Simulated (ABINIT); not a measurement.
TiO2 (Rutile), treated twice.

```
Ti O
1.0
     4.59220    0.00000    0.00000
     0.00000    4.59220    0.00000
     0.00000    0.00000    2.95740
Ti O
2 4
Direct
  0.00000 0.00000 0.00000
  0.50000 0.50000 0.50000
  0.30496 0.30496 0.00000
  0.19504 0.80496 0.50000
  0.69504 0.69504 0.00000
  0.80496 0.19504 0.50000
```

The cell and positions come from the Crystallography Open Database and are kept as given unless a step says otherwise.

The first (ABINIT, G0W0 on PBE, norm-conserving files, 2×2×4 mesh, 81 bands, screening to 68.6 eV, Godby-Needs plasmon pole) moved the gap on the mesh from 1.92 eV to 3.40 eV.

**Question.** What gap does the second give (ABINIT, G0W0 on PBE, norm-conserving files, 2×2×4 mesh, 486 bands, screening to 274.8 eV, Godby-Needs plasmon pole)?

3.19 eV, that is −0.22 eV from the first. More bands and a higher cutoff deepen the correlation part, unequally for the two edges.

The 2×2×4 mesh is coarse for this cell, which bears on the long-range parts of exchange and screening.

Wall times in the study that this comes from, which may hold more runs than are used here (ABINIT, PBE, TiO2, 6 atoms, cutoff 38 Ha), all on 8 MPI ranks of Arm Neoverse V2, shared host:

| run | k-mesh | bands | screening cutoff | frequencies | wall time |
| --- | --- | --- | --- | --- | --- |
| SCF | 4×4×8 | – | – | – | 33 s |
| states at fixed density | 2×2×4 | 494 | – | – | 2.4 min |
| screening | 2×2×4 | 81 | 2.5 Ha | plasmon pole | 12 s |
| G0W0 self-energy | 2×2×4 | 81 | 2.5 Ha | plasmon pole | 3.8 s |
| screening | 2×2×4 | 486 | 10.1 Ha | plasmon pole | 4 min |
| G0W0 self-energy | 2×2×4 | 486 | 10.1 Ha | plasmon pole | 4 min |

Each time is that of one step. Some steps read the files of earlier runs, which need not all be listed here.

[Paths, hosts, dates, memory and timing lines, banners, echoed tables and standing remarks are left out of the program output.]

[Logs are printed without paths, hosts, clocks, repeated set-up lines and the standing remarks that a program may print on its own settings, such as how far it seeks lower states.]

[Runs of the session that timed out or met a known fault of the program may be left out.]

[Hosts, paths, dates, database ids (printed as entryN), source tags and the programs' standing remarks are cut or masked in the printed files.]

[G0W0 gaps are taken among the corrected bands and points alone; a level outside them can change the order at an edge.]

[Where the unnamed code stands beside ABINIT at settings called matched, ABINIT's density can come from a denser mesh and the files from another edition; pairs whose starting gaps differed by over 0.03 eV were left out, so agreement reads better than it is.]
